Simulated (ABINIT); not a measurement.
An input for ABINIT 10.8.3 (Li2O (Fm-3m)):

```
acell 3*1.0 Angstrom
rprim 
  -0.000000000000 2.305000000000 2.305000000000
  2.305000000000 0.000000000000 2.305000000000
  2.305000000000 2.305000000000 -0.000000000000
ntypat 2
znucl 3 8
natom 3
typat 1 1 2
xred 
  0.250000000000 0.250000000000 0.250000000000
  0.750000000000 0.750000000000 0.750000000000
  0.000000000000 0.000000000000 0.000000000000
pp_dirpath "pseudos"
pseudos "Li.upf, O.upf"
ecut 36
ngkpt 8 8 8
nshiftk 1
shiftk 0.5 0.5 0.5
chksymbreak 0
ndtset 3
nband 6
occopt 1
istwfk *1
nstep 60
tolwfr1 1e-18
iscf2 -3
rfelfd2 2
kptopt2 2
getwfk2 1
tolwfr2 1e-18
rfelfd3 3
kptopt3 2
getwfk3 1
getddk3 2
tolvrs3 1e-08
rfdir 1 1 1
nqpt2 1
nqpt3 1
qpt 0 0 0
prtwf3 0
prtden 0
optforces1 0
optstress1 0
kptopt1 1
indata_prefix "in"
outdata_prefix "out"
tmpdata_prefix "tmp"
```

```sh
OMP_NUM_THREADS=1 mpirun -n 4 abinit run.abi > log
```

Q: Estimate wall time and host memory on 4 MPI ranks of Arm Neoverse V1, shared host.

It took 84 s; on shared hardware allow 42 s to 2.8 min. Peak host memory was 0.41 GiB.

[Paths, hosts, dates, memory and timing lines, banners, echoed tables and standing remarks are left out of the program output.]

[Logs are printed without paths, hosts, clocks, repeated set-up lines and the standing remarks that a program may print on its own settings, such as how far it seeks lower states.]

[Runs of the session that timed out or met a known fault of the program may be left out.]

[Hosts, paths, dates, database ids (printed as entryN), source tags and the programs' standing remarks are cut or masked in the printed files.]

[G0W0 gaps are taken among the corrected bands and points alone; a level outside them can change the order at an edge.]

[Where the unnamed code stands beside ABINIT at settings called matched, ABINIT's density can come from a denser mesh and the files from another edition; pairs whose starting gaps differed by over 0.03 eV were left out, so agreement reads better than it is.]
